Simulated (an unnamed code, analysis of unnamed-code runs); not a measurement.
**A hop of Cs in Cs2S (Pnma), charge −1**

The cell holds 47 atoms: 31 Cs and 16 S. Cell: a = 14.353 Å, b = 14.353 Å, c = 14.353 Å, α = 107.3°, β = 136.8°, γ = 88.5°. It derives from Cs2S (space group Pnma). Nearest the centre at fractional (0.500, 0.750, 0.750): Cs29 at 1.73 Å, S35 at 2.90 Å, S37 at 2.96 Å, Cs10 at 3.41 Å, Cs16 at 3.65 Å, Cs26 at 4.02 Å, Cs31 at 4.23 Å, Cs4 at 4.35 Å. The cell carries charge −1.

| Property | Result |
| --- | --- |
| method | plane-wave PAW DFT, PBEsol; relaxation of all atoms of a defect supercell at fixed charge in a uniform background (and 2 further levels or steps) |
| program | unnamed code |
| settings of one run | cutoff 420 eV, 1×1×1 k-mesh, hop length ideal 3.91944 Å |
| cost | 4 runs, 9.1 min in all on 4 threads of Arm Neoverse V2, shared host (the runs of this entry) |
| notes | The cell carries charge −1 in a uniform background. One k-point samples the zone, so gaps and level spacings can miss the band edges. Keep in mind: sampling at the zone centre alone can move energies of charged and open-shell states by tenths of an eV or more in cells of this size; spin–orbit coupling, which can matter with heavy atoms, is left out. |
| barrier forward | 0.37 eV |
| barrier backward | 0.37 eV |
| end less start | 0.00 eV |
| hop length | 3.45 Å |
| band iterations, as the log counts them | 9 |

The top of the band lies 0.37 eV above the start and 0.37 eV above the end, which are alike in energy and neighbours. With an assumed prefactor of 1e13 per second it gives one hop a second along this one path at about 140 K; whether such hops link up through the crystal wasn't checked.

[Hosts, paths, dates, database ids (printed as entryN), source tags and the programs' standing remarks are cut or masked in the printed files.]
